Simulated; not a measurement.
# Charge state −1 of H_i (antibonding, by P) in BP (F-43m)

Wanted: the geometry of H_i (antibonding, by P) at charge −1 in BP (F-43m), and the states that it brings. We take a cell of 54 host atoms with 1 H put in.

Program: an electronic-structure code. Level of theory: plane-wave PAW DFT, r2SCAN and PBEsol; relaxation and single points of a defect supercell at fixed charge in a uniform background. Results are calculated unless marked as measured.

### Step 1. Set-up

The cell holds 55 atoms: 27 B, 27 P and 1 H. Cell: a = 9.623 Å, b = 9.623 Å, c = 9.623 Å, α = 60.0°, β = 60.0°, γ = 60.0°. It derives from BP (space group F-43m). Nearest the centre at fractional (0.189, 0.523, 0.523): H55 at 0.00 Å, P10 at 1.43 Å, B17 at 2.01 Å, B29 at 2.01 Å, B33 at 2.01 Å, P46 at 2.20 Å, P4 at 2.20 Å, P8 at 2.20 Å. The cell carries charge −1.

Known beforehand: the electronic dielectric constant, 9.31, and the static one, 9.42, computed on the host (DFPT, PBEsol, on the r2SCAN cell), and a cell off the functional's own equilibrium shifts the ionic part.

The cell's shortest repeat is 9.6 Å.

### Step 2. Relaxing the atoms, r2SCAN

Random displacements of about 0.05 Å break the site symmetry at the start, so that the relaxation can reach a distorted minimum if there is one. Forces are taken on a 2×2×2 shifted mesh. The cell holds 1 electron more than the neutral one, with a uniform background that keeps it neutral on the whole.

qm1.relax/input.yaml reads:

```yaml
crystal:
  lattice:
    - [0.0, 6.8048027, 6.8048027]
    - [6.8048027, 0.0, 6.8048027]
    - [6.8048027, 6.8048027, 0.0]
  atoms:
    - { symbol: B, position: [0.0, 0.0, 0.0] }
    - { symbol: P, position: [0.25, 0.25, 0.25] }
    - { symbol: B, position: [0.0, 0.0, 0.33333333] }
    - { symbol: P, position: [0.25, 0.25, 0.58333333] }
    - { symbol: B, position: [0.0, 0.0, 0.66666667] }
    - { symbol: P, position: [0.25, 0.25, 0.91666667] }
    - { symbol: B, position: [0.0, 0.33333333, 0.0] }
    - { symbol: P, position: [0.25, 0.58333333, 0.25] }
    - { symbol: B, position: [0.0, 0.33333333, 0.33333333] }
    - { symbol: P, position: [0.25, 0.58333333, 0.58333333] }
    - { symbol: B, position: [0.0, 0.33333333, 0.66666667] }
    - { symbol: P, position: [0.25, 0.58333333, 0.91666667] }
    - { symbol: B, position: [0.0, 0.66666667, 0.0] }
    - { symbol: P, position: [0.25, 0.91666667, 0.25] }
    - { symbol: B, position: [0.0, 0.66666667, 0.33333333] }
    - { symbol: P, position: [0.25, 0.91666667, 0.58333333] }
    - { symbol: B, position: [0.0, 0.66666667, 0.66666667] }
    - { symbol: P, position: [0.25, 0.91666667, 0.91666667] }
    - { symbol: B, position: [0.33333333, 0.0, 0.0] }
    - { symbol: P, position: [0.58333333, 0.25, 0.25] }
    - { symbol: B, position: [0.33333333, 0.0, 0.33333333] }
    - { symbol: P, position: [0.58333333, 0.25, 0.58333333] }
    - { symbol: B, position: [0.33333333, 0.0, 0.66666667] }
    - { symbol: P, position: [0.58333333, 0.25, 0.91666667] }
    - { symbol: B, position: [0.33333333, 0.33333333, 0.0] }
    - { symbol: P, position: [0.58333333, 0.58333333, 0.25] }
    - { symbol: B, position: [0.33333333, 0.33333333, 0.33333333] }
    - { symbol: P, position: [0.58333333, 0.58333333, 0.58333333] }
    - { symbol: B, position: [0.33333333, 0.33333333, 0.66666667] }
    - { symbol: P, position: [0.58333333, 0.58333333, 0.91666667] }
    - { symbol: B, position: [0.33333333, 0.66666667, 0.0] }
    - { symbol: P, position: [0.58333333, 0.91666667, 0.25] }
    - { symbol: B, position: [0.33333333, 0.66666667, 0.33333333] }
    - { symbol: P, position: [0.58333333, 0.91666667, 0.58333333] }
    - { symbol: B, position: [0.33333333, 0.66666667, 0.66666667] }
    - { symbol: P, position: [0.58333333, 0.91666667, 0.91666667] }
    - { symbol: B, position: [0.66666667, 0.0, 0.0] }
    - { symbol: P, position: [0.91666667, 0.25, 0.25] }
    - { symbol: B, position: [0.66666667, 0.0, 0.33333333] }
    - { symbol: P, position: [0.91666667, 0.25, 0.58333333] }
    - { symbol: B, position: [0.66666667, 0.0, 0.66666667] }
    - { symbol: P, position: [0.91666667, 0.25, 0.91666667] }
    - { symbol: B, position: [0.66666667, 0.33333333, 0.0] }
    - { symbol: P, position: [0.91666667, 0.58333333, 0.25] }
    - { symbol: B, position: [0.66666667, 0.33333333, 0.33333333] }
    - { symbol: P, position: [0.91666667, 0.58333333, 0.58333333] }
    - { symbol: B, position: [0.66666667, 0.33333333, 0.66666667] }
    - { symbol: P, position: [0.91666667, 0.58333333, 0.91666667] }
    - { symbol: B, position: [0.66666667, 0.66666667, 0.0] }
    - { symbol: P, position: [0.91666667, 0.91666667, 0.25] }
    - { symbol: B, position: [0.66666667, 0.66666667, 0.33333333] }
    - { symbol: P, position: [0.91666667, 0.91666667, 0.58333333] }
    - { symbol: B, position: [0.66666667, 0.66666667, 0.66666667] }
    - { symbol: P, position: [0.91666667, 0.91666667, 0.91666667] }
    - { symbol: H, position: [0.189277, 0.522611, 0.522611] }
  host:
    repeats: [3, 3, 3]
    atoms:
      - { symbol: B, position: [0.0, 0.0, 0.0] }
      - { symbol: P, position: [0.75, 0.75, 0.75] }
total_charge: -1
basis:
  ecutwfc: 500
  xc_grid: 2
hamiltonian:
  xc: r2scan
kpoints:
  mp_grid: { grid: [2, 2, 2], shift: [0.5, 0.5, 0.5] }
scf:
  occupations: { method: fixed }
  max_iter: 60
output:
  forces: true
  charged_corrections:
    epsilon: 9.31
    static_epsilon: 9.42
    defect_position: [0.189277, 0.522611, 0.522611]
relax:
  f_tol: 0.02
  max_steps: 80
  random_displacement: { amplitude: 0.05, seed: 8336 }
checkpoint:
  write: "../qm1.relax.run"
  compress: false
  write_wavefunctions: true
  write_every: 100000
```

The run is started by

```sh
> dft run input.yaml --threads 4 --pin off --max-ram 7536MiB --backend cpu --events-out ev --progress --plain --runs-dir out
```

Numbers of over 12 decimals in the logs are rounded to 6 here.

The program printed:

```text
[... repeated set-up lines and file paths are left out, and long positions are rounded to six places ...]
Engine: dft, aarch64-unknown-linux-gnu
Pseudopotentials: kind: paw
Pseudopotential: B, paw, valence charge 3, recommended cutoff 500 eV (meta_gga), B.paw
Pseudopotential: P, paw, valence charge 5, recommended cutoff 500 eV (meta_gga), P.paw
Pseudopotential: H, paw, valence charge 1, recommended cutoff 500 eV (meta_gga), H.paw
Functional definition: r2SCAN
  parameter k0 = 0.174
  parameter k1 = 0.065
  parameter a1 = 4.9479
  exchange = r2scan_x(k0 = k0, k1 = k1, a1 = a1)
  correlation = r2scan_c
Crystal: 55 atoms, lattice volume = 630.197 Å³
Basis set: ecut = 500 eV, 16049 PW (Γ), exchange–correlation on 144×144×144 points (8 copies of the dense FFT grid, shifted against one another)
Bands: 164, of which v1, the nominal top of the filled ones, is band 109 counted from 1 (108 counted from 0)
Symmetry: 1 space group operations
k-points: 4 of 8 (time reversal used)
Non-local potential: B, projectors of the file, l = 0: 2, l = 1: 2, l = 2: 1
Non-local potential: P, projectors of the file, l = 0: 2, l = 1: 2, l = 2: 2
Non-local potential: H, projectors of the file, l = 0: 2, l = 1: 1
PAW form: soft (Blöchl's): semilocal exchange-correlation on the pseudo side does not see the compensation charge
PAW frozen core: B, regenerated for the run's functional (the file was generated under x = pbe(κ = 0.804, μ = 0.219515), c = pbe(β = 0.066725))
PAW frozen core: P, regenerated for the run's functional (the file was generated under x = pbe(κ = 0.804, μ = 0.219515), c = pbe(β = 0.066725))
PAW one-centre angular grid: B, 302 points (default); XC on 160 Gauss nodes
PAW one-centre angular grid: P, 302 points (default); XC on 160 Gauss nodes
PAW one-centre angular grid: H, 302 points (default); XC on 160 Gauss nodes
Initial density: superposition of atomic densities (neutral atoms scaled as one to the charged cell's electrons: chi_scale 0, normalization atom), corrected by the library's trained network
Initial wavefunctions: pseudopotential atomic-orbital guess
Functional: x = r2scan, c = r2scan; τ floored in thin density (d = 2e-4 eV/Å³)
SCF iter   1: F=—  HF=-24750.957901 eV  |F-HF|=—  |Δ(HF+E_count)|=         —  Δρ=1.09e-2  dr2=1.77e0  dr2_τ=3.65e0  ethr=1.77e-3  ⟨swp⟩=5.8  Hψ=2334  notcnv=0  defer=205
preconditioner: auto → Resta (q_TF=auto, 2.286 Å⁻¹)  ε∞=4.6  [insulator: Δε(μ)=1.274 eV  Ē_g=11.518 eV  n_scr=136 (ndim 8)  ℏωp=21.8 eV  f_vac=0.000  ε∞_Penn≈4.6]
SCF iter   2: F=—  HF=-24751.591993 eV  |F-HF|=—  |Δ(HF+E_count)|=   6.34e-1  Δρ=5.18e-3  dr2=2.22e-1  dr2_τ=3.11e-3  ethr=8.10e-4  ⟨swp⟩=3.8  Hψ=1136  notcnv=0  defer=209
SCF iter   3: F=—  HF=-24751.559357 eV  |F-HF|=—  |Δ(HF+E_count)|=   3.26e-2  Δρ=1.51e-3  dr2=1.14e-2  dr2_τ=5.56e-4  ethr=1.02e-4  ⟨swp⟩=3.0  Hψ=796  notcnv=0  defer=212
SCF iter   4: F=—  HF=-24751.560736 eV  |F-HF|=—  |Δ(HF+E_count)|=   1.38e-3  Δρ=4.17e-4  dr2=1.67e-3  dr2_τ=3.58e-5  ethr=5.21e-6  ⟨swp⟩=2.0  Hψ=931  notcnv=0  defer=212
SCF iter   5: F=—  HF=-24751.560477 eV  |F-HF|=—  |Δ(HF+E_count)|=   2.59e-4  Δρ=7.77e-5  dr2=4.51e-5  dr2_τ=2.15e-6  ethr=7.66e-7  ⟨swp⟩=3.0  Hψ=845  notcnv=0  defer=212
SCF iter   6: F=-24751.560486 eV  HF=-24751.560486 eV  |F-HF|=1.07e-7  |Δ(HF+E_count)|=   8.71e-6  Δρ=1.46e-5  dr2=1.62e-6  dr2_τ=8.94e-8  ethr=4.59e-9  ⟨swp⟩=6.0  Hψ=1998  notcnv=0
SCF 1 converged in 6 iterations: F = -24751.560486 eV  dr2 = 1.62e-6
  greatest PAW one-centre occupation: 0.776 electrons in one spin orbital (limit 2), on the P atom at site 7 (counted from 0), in its partial waves of l = 0
relax step   1: F+E_penalty+E_count = -24751.56048564 eV  Δ(F+E_penalty+E_count) = +0.000e0 eV  max|allowed force component| = 1.961e0 eV/Å  Δτ_max = 0.0000 Å  (6 SCF iters, dr2 threshold 1.00e-5 eV, accepted)
[... the SCF cycles and remarks between the steps are left out from here to the last step ...]
relax step   2: F+E_penalty+E_count = -24753.24375997 eV  Δ(F+E_penalty+E_count) = -1.683e0 eV  max|allowed force component| = 1.281e0 eV/Å  Δτ_max = 0.1959 Å  (5 SCF iters, dr2 threshold 1.00e-4 eV, accepted)
relax step   3: F+E_penalty+E_count = -24753.76469943 eV  Δ(F+E_penalty+E_count) = -5.209e-1 eV  max|allowed force component| = 2.286e-1 eV/Å  Δτ_max = 0.2000 Å  (5 SCF iters, dr2 threshold 1.00e-4 eV, accepted)
relax step   4: F+E_penalty+E_count = -24753.80338566 eV  Δ(F+E_penalty+E_count) = -3.869e-2 eV  max|allowed force component| = 5.817e-2 eV/Å  Δτ_max = 0.1336 Å  (5 SCF iters, dr2 threshold 3.27e-6 eV, accepted)
relax step   5: F+E_penalty+E_count = -24753.80395616 eV  Δ(F+E_penalty+E_count) = -5.705e-4 eV  max|allowed force component| = 3.513e-2 eV/Å  Δτ_max = 0.0114 Å  (5 SCF iters, accepted)
SCF iter   1: F=—  HF=-24753.804605 eV  |F-HF|=—  |Δ(HF+E_count)|=         —  Δρ=3.41e-4  dr2=6.07e-4  dr2_τ=3.12e-4  ethr=3.38e-6  ⟨swp⟩=5.0  Hψ=1315  notcnv=0  defer=212
SCF iter   2: F=—  HF=-24753.804742 eV  |F-HF|=—  |Δ(HF+E_count)|=   1.37e-4  Δρ=1.94e-4  dr2=1.55e-4  dr2_τ=1.82e-6  ethr=2.79e-7  ⟨swp⟩=2.8  Hψ=1040  notcnv=0  defer=212
SCF iter   3: F=—  HF=-24753.804762 eV  |F-HF|=—  |Δ(HF+E_count)|=   1.94e-5  Δρ=2.55e-5  dr2=2.98e-6  dr2_τ=1.78e-7  ethr=7.10e-8  ⟨swp⟩=2.0  Hψ=766  notcnv=0  defer=196
SCF iter   4: F=—  HF=-24753.804525 eV  |F-HF|=—  |Δ(HF+E_count)|=   2.37e-4  Δρ=5.28e-6  dr2=1.20e-7  dr2_τ=5.44e-9  ethr=1.37e-9  ⟨swp⟩=2.0  Hψ=894  notcnv=0  defer=194
SCF iter   5: F=-24753.804525 eV  HF=-24753.804525 eV  |F-HF|=1.77e-9  |Δ(HF+E_count)|=   8.77e-8  Δρ=1.11e-6  dr2=7.08e-9  dr2_τ=4.97e-10  ethr=4.59e-11  ⟨swp⟩=5.0  Hψ=1860  notcnv=0
SCF 6 converged in 5 iterations: F = -24753.804525 eV  dr2 = 7.08e-9
relax step   6: F+E_penalty+E_count = -24753.80452539 eV  Δ(F+E_penalty+E_count) = -5.692e-4 eV  max|allowed force component| = 1.278e-2 eV/Å  Δτ_max = 0.0100 Å  (5 SCF iters, accepted)
NSCF: frozen V_eff on 4 k-points
the band table was solved once a step of the walk had ended and its energy, with any forces and stress, was formed, with the checks that follow a solve (3691 applications of the Hamiltonian). They found nothing against the state; [...]
iter 1 solved again at ethr=3.26e-12 eV; its pass at ethr=3.10e-3 eV (dr2=7.10e-9 eV) is discarded
SCF iter   1: F=—  HF=-24753.804525 eV  |F-HF|=—  |Δ(HF+E_count)|=         —  Δρ=1.11e-6  dr2=7.09e-9  dr2_τ=4.98e-10  ethr=3.26e-12  ⟨swp⟩=1.0  Hψ=1828  notcnv=0
SCF iter   2: F=-24753.804525 eV  HF=-24753.804525 eV  |F-HF|=1.66e-9  |Δ(HF+E_count)|=   2.24e-9  Δρ=6.45e-7  dr2=1.82e-9  dr2_τ=4.83e-11  ethr=3.25e-12  ⟨swp⟩=3.0  Hψ=1213  notcnv=0
SCF 7 converged in 2 iterations: F = -24753.804525 eV  dr2 = 1.82e-9
NSCF: frozen V_eff on 4 k-points
the band table was solved once a step of the walk had ended and its energy, with any forces and stress, was formed, with the checks that follow a solve (2364 applications of the Hamiltonian). They found nothing against the state; [...]
SCF converged after 2 iterations
Free energy (F): -24753.804525 eV
Harris-Foulkes:  -24753.804525 eV  (|F-HF|=1.66e-9)
Internal energy: -24753.804525 eV  (E = F + TS)
E sigma→0 (E₀):  -24753.804525 eV
Fermi energy:    9.712417 eV
--- Per-component energies (eV) ---
  E_band       = 533.156820
  E_kinetic    = 3316.803943
  E_local      = -1804.286578  (includes V_loc(G=0)·N_el)
  E_nonlocal   = 1196.912596
  E_hartree    = 463.773127
  E_xc         = -2481.356180
  E_vxc        = -2950.954377  (∫ρ·V_xc dr)
  E_paw        = -17708.586055  (= ΣΔE_a)
  E_vpaw       = -287.932664  (= ΣTr[D̂ρ^β])
  E_aug_tail   = -0.000475  (compensation charges beyond the density's cutoff)
  E_vtau       = 135.068118  (kinetic-family band-sum trace: ∫τ·v_τ [+ j·A + Jᵃ·Aᵃ] dr)
  E_ewald      = -7734.114229
  E_core_change = -2.950674  (= ΣΔE_core)
  E_smearing   = -0.000000  (= −TS)
  E_closure    = 0.000000  (closes the sum)
  E_deformation_potential = -16.307025  (in the stress; not in F)
  Σ components = -24753.804525   (vs F -24753.804525, Δ=0.00e0)
--- Forces (eV/Å), atoms counted from 1 ---
  atom   1  B      0.00402284     0.00363871     0.00523703
  atom   2  P     -0.00447775    -0.00408696    -0.00655109
  [... 1 atom left out ...]
  atom   4  P     -0.00042574     0.00189306    -0.00042144
  [... 3 atoms left out ...]
  atom   8  P      0.00088090     0.00060456     0.00115106
  [... 1 atom left out ...]
  atom  10  P     -0.00205454    -0.00263255    -0.00213387
  atom  11  B      0.01004710     0.00920651     0.00541022
  [... 3 atoms left out ...]
  atom  15  B      0.01230265     0.00305945     0.01271696
  [... 1 atom left out ...]
  atom  17  B      0.00698500    -0.00034379     0.00563133
  [... 11 atoms left out ...]
  atom  29  B      0.00240158     0.00517844     0.00373009
  [... 3 atoms left out ...]
  atom  33  B      0.00474562     0.00006857     0.00732471
  [... 12 atoms left out ...]
  atom  46  P      0.00095954     0.00054025     0.00082593
  [... 8 atoms left out ...]
  atom  55  H     -0.01063257    -0.00742370    -0.01115068
  max |Σ_I F_I| component: 3.56e-3 eV/Å
--- Charged-cell corrections in eV (Makov–Payne, q = -1.000 e, ε = 9.420) ---
  F (periodic)     = -24753.804525  (uncorrected; the corrections below are reported, never added to it)
  E_corr1          = +0.257485  (monopole, q²α_M/2εL)
  F Makov-Payne    = -24753.547041  (F + E_corr1; no measured alignment; for a localised charge, not one spread in a band: unchecked)
  no potential alignment in this run, which stands beside a crystal: run the host's input off dft write-host-input, and read the two finished runs by dft place-levels (neither reads a slab, a wire or a sheet, whose cell leaves a vacuum)
--- Band table (eV) ---
  k-point 0: bands = ["-6.9455", "-5.9187", "-5.3176", "-5.2253", [... 156 left out ...] "15.7189", "15.7192", "16.4284", "16.8117"]
  k-point 1: bands = ["-6.5980", "-6.2537", "-5.9037", "-5.5962", [... 156 left out ...] "15.7241", "15.7977", "15.8645", "15.8751"]
  [... further k-points left out ...]
--- Relaxed structure (6 steps of the walk, 6 accepted, 0 SCFs on fresh bases) ---
  F+E_penalty+E_count = -24753.80452539 eV   max|allowed force component| = 1.278e-2 eV/Å
  atoms:
    - { symbol: B, position: [0.000834, 0.000968, 0.000507] }
    - { symbol: P, position: [0.251230, 0.250576, 0.250098] }
    [... 1 atom left out ...]
    - { symbol: P, position: [0.248767, 0.256325, 0.581948] }
    [... 3 atoms left out ...]
    - { symbol: P, position: [0.248773, 0.582407, 0.255854] }
    [... 1 atom left out ...]
    - { symbol: P, position: [0.248632, 0.582265, 0.581813] }
    - { symbol: B, position: [-0.001191, 0.332450, 0.669001] }
    [... 3 atoms left out ...]
    - { symbol: B, position: [-0.001191, 0.669439, 0.331994] }
    [... 1 atom left out ...]
    - { symbol: B, position: [-0.001283, 0.669350, 0.668932] }
    [... 11 atoms left out ...]
    - { symbol: B, position: [0.335729, 0.332355, 0.668917] }
    [... 3 atoms left out ...]
    - { symbol: B, position: [0.335748, 0.669354, 0.331899] }
    [... 12 atoms left out ...]
    - { symbol: P, position: [0.922667, 0.582410, 0.581957] }
    [... 8 atoms left out ...]
    - { symbol: H, position: [0.167087, 0.500838, 0.500243] }
```

Run time: 2.6 min. Hardware: 4 threads of Arm Neoverse V1, shared host; peak memory 3 GiB; 10 min of CPU time.

Relaxation path:

```
step  energy less that of the first step (eV)  largest force component (eV/Å)
   1                                   0.0000                          1.9611
   2                                  -1.6833                          1.2815
   3                                  -2.2042                          0.2286
   4                                  -2.2429                          0.0582
   5                                  -2.2435                          0.0351
   6                                  -2.2440                          0.0128
```

The atoms that moved most (Å, from the sites as typed, ahead of the random displacement, the mean shift of all atoms taken out):

```
atom      dx      dy      dz  length
 H55  -0.303  -0.304  -0.303   0.526
  P4   0.031  -0.019   0.031   0.047
  P8   0.030   0.031  -0.019   0.047
 P46  -0.019   0.031   0.030   0.047
 P10  -0.021  -0.021  -0.021   0.036
 B29   0.006   0.031   0.006   0.032
 B17   0.031   0.006   0.005   0.032
 B33   0.005   0.006   0.031   0.032
```

The largest force component ends at 0.0128 eV/Å, within the tolerance of 0.02 eV/Å. The energy fell by 2.24 eV, counted from the randomly displaced start.

Neighbours of H55 at the end:

```
atom  distance (Å)
  P8         1.920
 P46         1.921
  P4         1.921
 P10         1.921
 B15         2.290
 B27         2.291
 B11         2.291
 B33         2.294
 B17         2.295
 B29         2.295
```

(Continued in part 2 of 2.)

[Logs are printed without paths, hosts, clocks, repeated set-up lines and the standing remarks that a program may print on its own settings, such as how far it seeks lower states.]

[Hosts, paths, dates, database ids (printed as entryN), source tags and the programs' standing remarks are cut or masked in the printed files.]

[A defect's name tells the site on which it was built; relaxed atoms can leave that site.]

[For some hosts the program warned that the k-mesh of the response run may be too coarse for force constants and the static dielectric constant; such warnings are not shown here.]
